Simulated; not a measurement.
## Charge state 0 of Nb_Mg in MgF2 (P4_2/mnm)

One charge state (0) of a substitutional impurity in MgF2 (P4_2/mnm), run in a cell of 72 host atoms with 1 Mg taken out and 1 Nb put in.

Program: an electronic-structure code. Level of theory: plane-wave PAW DFT, PBEsol; relaxation and single points of a defect supercell. Results are calculated unless marked as measured.

**1. Set-up**

The cell holds 72 atoms: 23 Mg, 48 F and 1 Nb. Its edges and angles: a = 9.279 Å, b = 9.279 Å, c = 9.191 Å, α = 90.0°, β = 90.0°, γ = 90.0°. It derives from MgF2 (space group P4_2/mnm). Nearest the centre at fractional (0.500, 0.500, 0.667): Nb68 at 0.00 Å, F15 at 1.99 Å, F71 at 1.99 Å, F28 at 2.00 Å, F54 at 2.00 Å, F34 at 2.00 Å, F48 at 2.00 Å, Mg62 at 3.06 Å.

The host's dielectric constants go in as inputs: (2.03, 2.03, 2.06) for the electrons alone, (5.73, 5.73, 4.84) with the ions, from a response run on this crystal (DFPT, PBEsol) at that run's own cell.

The cell's shortest repeat is 9.2 Å.

The run is spin-polarised, with the moment locked to 1 μB.

**2. Geometry, PBEsol**

Random displacements of about 0.05 Å break the site symmetry at the start, so that the relaxation can reach a distorted minimum if there is one. Forces are taken at one point at (¼, ¼, ¼). The electron count is odd, so at least one spin is unpaired; this run locks the moment at 1 μB.

q0_M1.relax/input.yaml

```yaml
crystal:
  lattice:
    - [9.27873723, 0.0, 0.0]
    - [0.0, 9.27873723, 0.0]
    - [0.0, 0.0, 9.19092355]
  atoms:
    - { symbol: Mg, position: [0.25, 0.25, 0.16666667] }
    - { symbol: Mg, position: [0.0, 0.0, 0.0] }
    - { symbol: F, position: [0.34826869, 0.34826869, 0.0] }
    - { symbol: F, position: [0.40173131, 0.09826869, 0.16666667] }
    - { symbol: F, position: [0.15173131, 0.15173131, 0.0] }
    - { symbol: F, position: [0.09826869, 0.40173131, 0.16666667] }
    - { symbol: Mg, position: [0.25, 0.25, 0.5] }
    - { symbol: Mg, position: [0.0, 0.0, 0.33333333] }
    - { symbol: F, position: [0.34826869, 0.34826869, 0.33333333] }
    - { symbol: F, position: [0.40173131, 0.09826869, 0.5] }
    - { symbol: F, position: [0.15173131, 0.15173131, 0.33333333] }
    - { symbol: F, position: [0.09826869, 0.40173131, 0.5] }
    - { symbol: Mg, position: [0.25, 0.25, 0.83333333] }
    - { symbol: Mg, position: [0.0, 0.0, 0.66666667] }
    - { symbol: F, position: [0.34826869, 0.34826869, 0.66666667] }
    - { symbol: F, position: [0.40173131, 0.09826869, 0.83333333] }
    - { symbol: F, position: [0.15173131, 0.15173131, 0.66666667] }
    - { symbol: F, position: [0.09826869, 0.40173131, 0.83333333] }
    - { symbol: Mg, position: [0.25, 0.75, 0.16666667] }
    - { symbol: Mg, position: [0.0, 0.5, 0.0] }
    - { symbol: F, position: [0.34826869, 0.84826869, 0.0] }
    - { symbol: F, position: [0.40173131, 0.59826869, 0.16666667] }
    - { symbol: F, position: [0.15173131, 0.65173131, 0.0] }
    - { symbol: F, position: [0.09826869, 0.90173131, 0.16666667] }
    - { symbol: Mg, position: [0.25, 0.75, 0.5] }
    - { symbol: Mg, position: [0.0, 0.5, 0.33333333] }
    - { symbol: F, position: [0.34826869, 0.84826869, 0.33333333] }
    - { symbol: F, position: [0.40173131, 0.59826869, 0.5] }
    - { symbol: F, position: [0.15173131, 0.65173131, 0.33333333] }
    - { symbol: F, position: [0.09826869, 0.90173131, 0.5] }
    - { symbol: Mg, position: [0.25, 0.75, 0.83333333] }
    - { symbol: Mg, position: [0.0, 0.5, 0.66666667] }
    - { symbol: F, position: [0.34826869, 0.84826869, 0.66666667] }
    - { symbol: F, position: [0.40173131, 0.59826869, 0.83333333] }
    - { symbol: F, position: [0.15173131, 0.65173131, 0.66666667] }
    - { symbol: F, position: [0.09826869, 0.90173131, 0.83333333] }
    - { symbol: Mg, position: [0.75, 0.25, 0.16666667] }
    - { symbol: Mg, position: [0.5, 0.0, 0.0] }
    - { symbol: F, position: [0.84826869, 0.34826869, 0.0] }
    - { symbol: F, position: [0.90173131, 0.09826869, 0.16666667] }
    - { symbol: F, position: [0.65173131, 0.15173131, 0.0] }
    - { symbol: F, position: [0.59826869, 0.40173131, 0.16666667] }
    - { symbol: Mg, position: [0.75, 0.25, 0.5] }
    - { symbol: Mg, position: [0.5, 0.0, 0.33333333] }
    - { symbol: F, position: [0.84826869, 0.34826869, 0.33333333] }
    - { symbol: F, position: [0.90173131, 0.09826869, 0.5] }
    - { symbol: F, position: [0.65173131, 0.15173131, 0.33333333] }
    - { symbol: F, position: [0.59826869, 0.40173131, 0.5] }
    - { symbol: Mg, position: [0.75, 0.25, 0.83333333] }
    - { symbol: Mg, position: [0.5, 0.0, 0.66666667] }
    - { symbol: F, position: [0.84826869, 0.34826869, 0.66666667] }
    - { symbol: F, position: [0.90173131, 0.09826869, 0.83333333] }
    - { symbol: F, position: [0.65173131, 0.15173131, 0.66666667] }
    - { symbol: F, position: [0.59826869, 0.40173131, 0.83333333] }
    - { symbol: Mg, position: [0.75, 0.75, 0.16666667] }
    - { symbol: Mg, position: [0.5, 0.5, 0.0] }
    - { symbol: F, position: [0.84826869, 0.84826869, 0.0] }
    - { symbol: F, position: [0.90173131, 0.59826869, 0.16666667] }
    - { symbol: F, position: [0.65173131, 0.65173131, 0.0] }
    - { symbol: F, position: [0.59826869, 0.90173131, 0.16666667] }
    - { symbol: Mg, position: [0.75, 0.75, 0.5] }
    - { symbol: Mg, position: [0.5, 0.5, 0.33333333] }
    - { symbol: F, position: [0.84826869, 0.84826869, 0.33333333] }
    - { symbol: F, position: [0.90173131, 0.59826869, 0.5] }
    - { symbol: F, position: [0.65173131, 0.65173131, 0.33333333] }
    - { symbol: F, position: [0.59826869, 0.90173131, 0.5] }
    - { symbol: Mg, position: [0.75, 0.75, 0.83333333] }
    - { symbol: Nb, position: [0.5, 0.5, 0.66666667], spin: 1.0 }
    - { symbol: F, position: [0.84826869, 0.84826869, 0.66666667] }
    - { symbol: F, position: [0.90173131, 0.59826869, 0.83333333] }
    - { symbol: F, position: [0.65173131, 0.65173131, 0.66666667] }
    - { symbol: F, position: [0.59826869, 0.90173131, 0.83333333] }
  host:
    repeats: [2, 2, 3]
    atoms:
      - { symbol: Mg, position: [0.5, 0.5, 0.5] }
      - { symbol: Mg, position: [0.0, 0.0, 0.0] }
      - { symbol: F, position: [0.69653738, 0.69653738, 0.0] }
      - { symbol: F, position: [0.80346262, 0.19653738, 0.5] }
      - { symbol: F, position: [0.30346262, 0.30346262, 0.0] }
      - { symbol: F, position: [0.19653738, 0.80346262, 0.5] }
basis:
  ecutwfc: 420
  xc_grid: 2
hamiltonian:
  xc: pbesol
  pseudopotentials: { kind: paw, paw: { folder: soft_1 }, xc_functional: pbe }
kpoints:
  mp_grid: { grid: [1, 1, 1], shift: [0.25, 0.25, 0.25] }
magnetization:
  spin_polarized: true
  initial_magnetization: 1
  spin_locking: { lock_magnetization: hard }
scf:
  occupations: { method: fixed }
  max_iter: 100
output:
  forces: true
  charged_corrections:
    epsilon: [2.03, 2.03, 2.06]
    static_epsilon: [5.73, 5.73, 4.84]
    defect_position: [0.5, 0.5, 0.666667]
relax:
  f_tol: 0.02
  max_steps: 80
  random_displacement: { amplitude: 0.05, seed: 8298 }
checkpoint:
  write: "../q0_M1.relax.run"
  compress: false
  write_wavefunctions: true
  write_every: 100000
```

Launch:

```console
$ dft run input.yaml --threads 4 --pin off --max-ram 15073MiB --backend cpu --events-out ev --progress --plain --runs-dir out
```

Numbers of over 12 decimals in the logs are rounded to 6 here.

The program printed:

```text
[... repeated set-up lines and file paths are left out, and long positions are rounded to six places ...]
Engine: dft, x86_64-unknown-linux-gnu
Pseudopotentials: kind: paw
Pseudopotential: Mg, paw, valence charge 10, recommended cutoff 420 eV (normal), soft_1/Mg.paw
Pseudopotential: F, paw, valence charge 7, recommended cutoff 420 eV (normal), soft_1/F.paw
Pseudopotential: Nb, paw, valence charge 13, recommended cutoff 420 eV (normal), soft_1/Nb.paw
Functional definition: PBEsol
  exchange = pbesol_x
  correlation = pbesol_c
Crystal: 72 atoms, lattice volume = 791.292 Å³
Basis set: ecut = 420 eV, 15483 PW (Γ), exchange–correlation on 128×128×128 points (8 copies of the dense FFT grid, shifted against one another)
Bands: 362, of which v1, the nominal top of the filled ones, is band 290 counted from 1 (289 counted from 0)
Symmetry: 1 space group operations
k-points: 1
Non-local potential: Mg, projectors of the file, l = 0: 3, l = 1: 2, l = 2: 1
Non-local potential: F, projectors of the file, l = 0: 2, l = 1: 2, l = 2: 1
Non-local potential: Nb, projectors of the file, l = 0: 3, l = 1: 2, l = 2: 2, l = 3: 1
PAW form: soft (Blöchl's): semilocal exchange-correlation on the pseudo side does not see the compensation charge
PAW frozen core: Mg, regenerated for the run's functional, and the local potential with it (the file was generated under x = pbe(κ = 0.804, μ = 0.219515), c = pbe(β = 0.066725))
PAW frozen core: F, regenerated for the run's functional, and the local potential with it (the file was generated under x = pbe(κ = 0.804, μ = 0.219515), c = pbe(β = 0.066725))
PAW frozen core: Nb, regenerated for the run's functional, and the local potential with it (the file was generated under x = pbe(κ = 0.804, μ = 0.219515), c = pbe(β = 0.066725))
PAW one-centre angular grid: Mg, 110 points (default); XC on 64 Gauss nodes
PAW one-centre angular grid: F, 110 points (default); XC on 64 Gauss nodes
PAW one-centre angular grid: Nb, 590 points (default); XC on 64 Gauss nodes
Initial density: superposition of atomic densities (chi_scale 0.1, normalization cell, long waves kept (reshape's long-wave potential 0.21 eV rms))
Starting moments: Σ|m| = 1 μB on 1 of 72 sites
Initial wavefunctions: pseudopotential atomic-orbital guess
Functional: x = pbesol(κ = 0.804, μ = 0.123457), c = pbesol(β = 0.046)
SCF iter   1: F=—  HF=-87033.704243 eV  |F-HF|=—  |Δ(HF+E_count)|=         —  Δρ=6.14e-2 (↑6.04e-2 ↓6.14e-2)  dr2=8.80e1  dr2_m=2.31e-1  M=1.000 μB ∫|m|=1.108 μB  β_m=0.30  ethr=3.10e-3  ⟨swp⟩=5.0  Hψ=2300  notcnv=0  defer=139
preconditioner: auto → Resta (q_TF=auto, 2.590 Å⁻¹)  ε∞=3.1  [insulator: Δε(μ)=0.149 eV  Ē_g=18.012 eV  n_scr=250 (ndim 8)  ℏωp=26.0 eV  f_vac=0.003  ε∞_Penn≈3.1]
spin=Collinear: Resta preconditioning applied to the charge; magnetization (m = ρ↑ − ρ↓) channel mixes plain (no charge-response kernel on spin).
SCF iter   2: F=—  HF=-87013.730048 eV  |F-HF|=—  |Δ(HF+E_count)|=    2.00e1  Δρ=3.47e-2 (↑3.44e-2 ↓3.47e-2)  dr2=3.07e1  dr2_m=1.33e-1  M=1.000 μB ∫|m|=1.055 μB  β_m=0.47  ethr=3.10e-3  ⟨swp⟩=3.0  Hψ=1321  notcnv=0  defer=134
SCF iter   3: F=—  HF=-87007.088292 eV  |F-HF|=—  |Δ(HF+E_count)|=    6.64e0  Δρ=1.63e-2 (↑1.63e-2 ↓1.52e-2)  dr2=1.58e1  dr2_m=1.98e-2  M=1.000 μB ∫|m|=1.054 μB  β_m=0.62  ethr=3.10e-3  ⟨swp⟩=3.0  Hψ=1321  notcnv=0  defer=141
SCF iter   4: F=—  HF=-87007.654931 eV  |F-HF|=—  |Δ(HF+E_count)|=   5.67e-1  Δρ=1.21e-2 (↑1.20e-2 ↓1.21e-2)  dr2=8.96e0  dr2_m=7.10e-3  M=1.000 μB ∫|m|=1.063 μB  β_m=0.54  ethr=2.73e-3  ⟨swp⟩=3.0  Hψ=1255  notcnv=0  defer=135
SCF iter   5: F=—  HF=-87006.150159 eV  |F-HF|=—  |Δ(HF+E_count)|=    1.50e0  Δρ=7.37e-3 (↑7.37e-3 ↓7.19e-3)  dr2=3.92e0  dr2_m=2.75e-3  M=1.000 μB ∫|m|=1.089 μB  β_m=0.71  ethr=1.55e-3  ⟨swp⟩=3.0  Hψ=1185  notcnv=0  defer=134
SCF iter   6: F=—  HF=-87005.429465 eV  |F-HF|=—  |Δ(HF+E_count)|=   7.21e-1  Δρ=1.18e-2 (↑1.18e-2 ↓8.11e-3)  dr2=2.14e0  dr2_m=3.45e-1  M=1.000 μB ∫|m|=1.856 μB  β_m=0.86  ethr=6.76e-4  ⟨swp⟩=3.0  Hψ=784  notcnv=0  defer=141
SCF iter   7: F=—  HF=-87005.416416 eV  |F-HF|=—  |Δ(HF+E_count)|=   1.30e-2  Δρ=7.27e-3 (↑7.27e-3 ↓5.44e-3)  dr2=1.16e0  dr2_m=2.05e-1  M=1.000 μB ∫|m|=1.796 μB  β_m=0.93  ethr=3.70e-4  ⟨swp⟩=2.0  Hψ=776  notcnv=0  defer=140
SCF iter   8: F=—  HF=-87005.530755 eV  |F-HF|=—  |Δ(HF+E_count)|=   1.14e-1  Δρ=5.51e-3 (↑4.71e-3 ↓5.51e-3)  dr2=8.06e-1  dr2_m=2.32e-2  M=1.000 μB ∫|m|=1.895 μB  β_m=0.88  ethr=2.01e-4  ⟨swp⟩=3.0  Hψ=1132  notcnv=0  defer=141
SCF iter   9: F=—  HF=-87005.398049 eV  |F-HF|=—  |Δ(HF+E_count)|=   1.33e-1  Δρ=3.27e-3 (↑3.27e-3 ↓1.83e-3)  dr2=9.81e-2  dr2_m=1.37e-2  M=1.000 μB ∫|m|=1.932 μB  β_m=0.89  ethr=1.39e-4  ⟨swp⟩=3.0  Hψ=1314  notcnv=0  defer=141
SCF iter  10: F=—  HF=-87005.422443 eV  |F-HF|=—  |Δ(HF+E_count)|=   2.44e-2  Δρ=2.50e-3 (↑1.79e-3 ↓2.50e-3)  dr2=8.12e-2  dr2_m=1.24e-2  M=1.000 μB ∫|m|=2.063 μB  β_m=0.94  ethr=1.69e-5  ⟨swp⟩=3.0  Hψ=1130  notcnv=0  defer=141
SCF iter  11: F=—  HF=-87005.424250 eV  |F-HF|=—  |Δ(HF+E_count)|=   1.81e-3  Δρ=1.39e-3 (↑6.76e-4 ↓1.39e-3)  dr2=2.73e-2  dr2_m=2.23e-3  M=1.000 μB ∫|m|=2.040 μB  β_m=0.87  ethr=1.40e-5  ⟨swp⟩=3.0  Hψ=1130  notcnv=0  defer=141
SCF iter  12: F=—  HF=-87005.422703 eV  |F-HF|=—  |Δ(HF+E_count)|=   1.55e-3  Δρ=1.10e-3 (↑6.37e-4 ↓1.10e-3)  dr2=1.89e-2  dr2_m=3.77e-3  M=1.000 μB ∫|m|=2.074 μB  β_m=0.85  ethr=4.71e-6  ⟨swp⟩=3.0  Hψ=1221  notcnv=0  defer=141
SCF iter  13: F=—  HF=-87005.424176 eV  |F-HF|=—  |Δ(HF+E_count)|=   1.47e-3  Δρ=5.49e-4 (↑3.54e-4 ↓5.49e-4)  dr2=6.32e-3  dr2_m=5.14e-4  M=1.000 μB ∫|m|=2.149 μB  β_m=0.70  ethr=3.27e-6  ⟨swp⟩=3.0  Hψ=1129  notcnv=0  defer=141
SCF iter  14: F=—  HF=-87005.425724 eV  |F-HF|=—  |Δ(HF+E_count)|=   1.55e-3  Δρ=2.64e-4 (↑1.28e-4 ↓2.64e-4)  dr2=1.59e-3  dr2_m=1.32e-4  M=1.000 μB ∫|m|=2.141 μB  β_m=0.82  ethr=1.09e-6  ⟨swp⟩=2.0  Hψ=1077  notcnv=0  defer=139
SCF iter  15: F=—  HF=-87005.425672 eV  |F-HF|=—  |Δ(HF+E_count)|=   5.27e-5  Δρ=5.40e-5 (↑4.84e-5 ↓5.40e-5)  dr2=2.56e-5  dr2_m=1.06e-5  M=1.000 μB ∫|m|=2.127 μB  β_m=0.84  ethr=2.74e-7  ⟨swp⟩=2.0  Hψ=1053  notcnv=0  defer=140
SCF iter  16: F=—  HF=-87005.425688 eV  |F-HF|=—  |Δ(HF+E_count)|=   1.67e-5  Δρ=3.81e-5 (↑3.81e-5 ↓3.76e-5)  dr2=2.07e-5  dr2_m=6.22e-6  M=1.000 μB ∫|m|=2.126 μB  β_m=0.84  ethr=1.73e-9  ⟨swp⟩=4.0  Hψ=2237  notcnv=0
SCF iter  17: F=—  HF=-87005.425700 eV  |F-HF|=—  |Δ(HF+E_count)|=   1.21e-5  Δρ=2.94e-5 (↑2.65e-5 ↓2.94e-5)  dr2=9.82e-6  dr2_m=2.78e-6  M=1.000 μB ∫|m|=2.127 μB  β_m=0.86  ethr=1.73e-9  ⟨swp⟩=2.0  Hψ=2041  notcnv=0
[...]
relax step   4: F+E_penalty+E_count = -87007.76328882 eV  Δ(F+E_penalty+E_count) = -4.361e-2 eV  max|allowed force component| = 3.533e-2 eV/Å  Δτ_max = 0.0437 Å  (9 SCF iters, dr2 threshold 6.07e-6 eV, accepted)
relax step   5: F+E_penalty+E_count = -87007.75290134 eV  Δ(F+E_penalty+E_count) = +1.039e-2 eV  max|allowed force component| = 1.086e-1 eV/Å  Δτ_max = 0.0831 Å  (11 SCF iters, rejected (line search))
relax step   6: F+E_penalty+E_count = -87007.76306718 eV  Δ(F+E_penalty+E_count) = +2.216e-4 eV  max|allowed force component| = 4.340e-2 eV/Å  Δτ_max = 0.0177 Å  (10 SCF iters, rejected (line search))
relax step   7: F+E_penalty+E_count = -87007.76467839 eV  Δ(F+E_penalty+E_count) = -1.390e-3 eV  max|allowed force component| = 7.208e-3 eV/Å  Δτ_max = 0.0087 Å  (9 SCF iters, accepted)
SCF iter   1: F=—  HF=-87007.763012 eV  |F-HF|=—  |Δ(HF+E_count)|=         —  Δρ=2.27e-4 (↑2.27e-4 ↓2.16e-4)  dr2=5.02e-4  dr2_m=4.12e-5  M=1.000 μB ∫|m|=1.938 μB  β_m=0.30  ethr=1.10e-6  ⟨swp⟩=4.5  Hψ=1384  notcnv=0  defer=141
SCF iter   2: F=—  HF=-87007.762971 eV  |F-HF|=—  |Δ(HF+E_count)|=   4.06e-5  Δρ=1.59e-4 (↑1.59e-4 ↓1.51e-4)  dr2=2.45e-4  dr2_m=2.40e-5  M=1.000 μB ∫|m|=1.938 μB  β_m=0.64  ethr=8.67e-8  ⟨swp⟩=1.0  Hψ=774  notcnv=0  defer=132
SCF iter   3: F=—  HF=-87007.762964 eV  |F-HF|=—  |Δ(HF+E_count)|=   7.00e-6  Δρ=2.63e-5 (↑2.63e-5 ↓2.34e-5)  dr2=3.49e-6  dr2_m=3.35e-6  M=1.000 μB ∫|m|=1.938 μB  β_m=0.82  ethr=4.22e-8  ⟨swp⟩=2.0  Hψ=1125  notcnv=0  defer=132
SCF iter   4: F=—  HF=-87007.764864 eV  |F-HF|=—  |Δ(HF+E_count)|=   1.90e-3  Δρ=1.90e-5 (↑1.86e-5 ↓1.90e-5)  dr2=1.97e-6  dr2_m=1.80e-6  M=1.000 μB ∫|m|=1.939 μB  β_m=0.91  ethr=6.02e-10  ⟨swp⟩=3.0  Hψ=1517  notcnv=0  defer=132
SCF iter   5: F=—  HF=-87007.764869 eV  |F-HF|=—  |Δ(HF+E_count)|=   4.62e-6  Δρ=1.41e-5 (↑1.41e-5 ↓1.28e-5)  dr2=1.01e-6  dr2_m=8.69e-7  M=1.000 μB ∫|m|=1.939 μB  β_m=0.96  ethr=3.41e-10  ⟨swp⟩=3.0  Hψ=1514  notcnv=0  defer=132
SCF iter   6: F=—  HF=-87007.764873 eV  |F-HF|=—  |Δ(HF+E_count)|=   3.58e-6  Δρ=5.53e-6 (↑5.53e-6 ↓4.82e-6)  dr2=1.31e-7  dr2_m=1.40e-7  M=1.000 μB ∫|m|=1.939 μB  β_m=0.98  ethr=1.75e-10  ⟨swp⟩=3.0  Hψ=1658  notcnv=0  defer=132
iter 7 did not close the SCF: its close was put off for a magnetic moment that had not settled (scf_convergence_deferred on its scf_iter line)
SCF iter   7: F=-87007.764873 eV  HF=-87007.764873 eV  |F-HF|=5.43e-8  |Δ(HF+E_count)|=   7.49e-7  Δρ=2.65e-6 (↑2.41e-6 ↓2.65e-6)  dr2=8.78e-8  dr2_m=9.25e-9  M=1.000 μB ∫|m|=1.939 μB  β_m=0.86  ethr=1.73e-11  ⟨swp⟩=5.0  Hψ=2765  notcnv=0
iter 8 did not close the SCF: its close was put off for a magnetic moment that had not settled (scf_convergence_deferred on its scf_iter line)
SCF iter   8: F=-87007.764873 eV  HF=-87007.764873 eV  |F-HF|=2.58e-9  |Δ(HF+E_count)|=   2.08e-8  Δρ=1.01e-6 (↑9.49e-7 ↓1.01e-6)  dr2=1.13e-8  dr2_m=2.58e-9  M=1.000 μB ∫|m|=1.939 μB  β_m=0.86  ethr=1.52e-11  ⟨swp⟩=2.0  Hψ=2248  notcnv=0
SCF iter   9: F=-87007.764873 eV  HF=-87007.764873 eV  |F-HF|=1.24e-9  |Δ(HF+E_count)|=   8.51e-9  Δρ=6.29e-7 (↑6.29e-7 ↓2.78e-7)  dr2=1.12e-9  dr2_m=1.34e-9  M=1.000 μB ∫|m|=1.939 μB  ethr=1.95e-12  ⟨swp⟩=1.0  Hψ=2246  notcnv=0
SCF 8 converged in 9 iterations: F = -87007.764873 eV  dr2 = 1.12e-9
relax step   8: F+E_penalty+E_count = -87007.76487342 eV  Δ(F+E_penalty+E_count) = -1.950e-4 eV  max|allowed force component| = 2.082e-3 eV/Å  Δτ_max = 0.0088 Å  (9 SCF iters, accepted)
NSCF: frozen V_eff on 1 k-points
the band table was solved once a step of the walk had ended and its energy, with any forces and stress, was formed, with the checks that follow a solve (2972 applications of the Hamiltonian). They found nothing against the state; [...]
SCF converged after 9 iterations
Stability checked in part: among states of this total moment the steps that led to this state did not find it unstable. No probe was made; neither looks for a lower state of another moment (fixed_total_moment; see scf.lower_state_search)
Magnetization: 1.0000 μB (290.0000 up, 289.0000 down)
Absolute magnetization: 1.9972 μB (∫|ρ↑−ρ↓|, with the PAW one-centre terms)
Spin contamination: 0.9470 ħ² per cell (⟨S²⟩ above its minimum at these occupations)
Per-site moments (μB) at R_I (Å): [(-5.422129650635424e-6, 0.820210), (-2.0533871578450632e-5, 0.815508), (7.568647289641764e-5, 0.820804), [... 69 left out ...]
Free energy (F): -87007.764873 eV
Harris-Foulkes:  -87007.764873 eV  (|F-HF|=1.24e-9)
Internal energy: -87007.764873 eV  (E = F + TS)
E sigma→0 (E₀):  -87007.764873 eV
Fermi energy:    8.931963 (↑ 8.734953, ↓ 8.931963) eV
--- Per-component energies (eV) ---
  E_band       = -9617.914071
  E_kinetic    = 11555.335504
  E_local      = -65444.897908  (includes V_loc(G=0)·N_el)
  E_nonlocal   = 8795.796603
  E_hartree    = 22895.789025
  E_xc         = -4444.556104
  E_vxc        = -5728.259222  (∫ρ·V_xc dr)
  E_paw        = -19212.145806  (= ΣΔE_a)
  E_vpaw       = -4587.496742  (= ΣTr[D̂ρ^β])
  E_aug_tail   = 0.029573  (compensation charges beyond the density's cutoff)
  E_ewald      = -41156.695551
  E_core_change = 3.579791  (= ΣΔE_core)
  E_smearing   = -0.000000  (= −TS)
  E_closure    = -0.000000  (closes the sum)
  Σ components = -87007.764873   (vs F -87007.764873, Δ=0.00e0)
--- Forces (eV/Å), atoms counted from 1 ---
  atom   1  Mg     0.00015268    -0.00010873    -0.00040478
  atom   2  Mg     0.00027387     0.00112122    -0.00004298
  [... 12 atoms left out ...]
  atom  15  F      0.00001638    -0.00003562    -0.00080359
  [... 12 atoms left out ...]
  atom  28  F     -0.00130841    -0.00022402     0.00035401
  [... 5 atoms left out ...]
  atom  34  F      0.00046161     0.00080355    -0.00009855
  atom  35  F      0.00050760    -0.00050821    -0.00000937
  [... 12 atoms left out ...]
  atom  48  F      0.00001557    -0.00087492     0.00102402
  [... 5 atoms left out ...]
  atom  54  F      0.00108832     0.00044489    -0.00128324
  [... 1 atom left out ...]
  atom  56  Mg     0.00011227    -0.00089757     0.00079013
  [... 5 atoms left out ...]
  atom  62  Mg     0.00125860    -0.00031932    -0.00070328
  [... 5 atoms left out ...]
  atom  68  Nb     0.00033395     0.00024835     0.00020232
  [... 2 atoms left out ...]
  atom  71  F     -0.00064000    -0.00008806     0.00126703
  [... 1 atom left out ...]
  max |Σ_I F_I| component: 2.37e-6 eV/Å
--- Band table (eV) ---
  k-point 0 ↑: bands = ["-68.0019", "-68.0005", "-67.9934", "-67.9931", [... 354 left out ...] "18.0048", "18.0458", "18.0463", "18.1434"]
  k-point 0 ↓: bands = ["-68.0020", "-68.0005", "-67.9933", "-67.9929", [... 354 left out ...] "18.0152", "18.0466", "18.0573", "18.1512"]
--- Relaxed structure (8 steps of the walk, 6 accepted, 0 SCFs on fresh bases) ---
  F+E_penalty+E_count = -87007.76487342 eV   max|allowed force component| = 2.082e-3 eV/Å
  atoms:
    - { symbol: Mg, position: [0.250362, 0.250266, 0.167311] }
    - { symbol: Mg, position: [-2.156098873329307e-5, 0.000284, 0.001381] }
    [... 12 atoms left out ...]
    - { symbol: F, position: [0.335210, 0.341471, 0.667499] }
    [... 12 atoms left out ...]
    - { symbol: F, position: [0.395663, 0.600414, 0.481224] }
    [... 5 atoms left out ...]
    - { symbol: F, position: [0.394974, 0.599702, 0.853138] }
    - { symbol: F, position: [0.151642, 0.652326, 0.667158] }
    [... 12 atoms left out ...]
    - { symbol: F, position: [0.605054, 0.400978, 0.481225] }
    [... 5 atoms left out ...]
    - { symbol: F, position: [0.604371, 0.400266, 0.853180] }
    [... 1 atom left out ...]
    - { symbol: Mg, position: [0.499940, 0.500274, 0.007120] }
    [... 5 atoms left out ...]
    - { symbol: Mg, position: [0.500076, 0.500416, 0.327262] }
    [... 5 atoms left out ...]
    - { symbol: Nb, position: [0.500024, 0.500332, 0.667191] }
    [... 2 atoms left out ...]
    - { symbol: F, position: [0.664832, 0.659209, 0.666881] }
    [... 1 atom left out ...]
```

It took 3.6 min on 4 threads of Intel Xeon 6975P-C (Granite Rapids), shared host; peak memory 3.2 GiB; 14 min of CPU time.

(Continued in part 2 of 2.)

[Logs are printed without paths, hosts, clocks, repeated set-up lines and the standing remarks that a program may print on its own settings, such as how far it seeks lower states.]

[Hosts, paths, dates, database ids (printed as entryN), source tags and the programs' standing remarks are cut or masked in the printed files.]

[A defect's name tells the site on which it was built; relaxed atoms can leave that site.]

[For some hosts the program warned that the k-mesh of the response run may be too coarse for force constants and the static dielectric constant; such warnings are not shown here.]
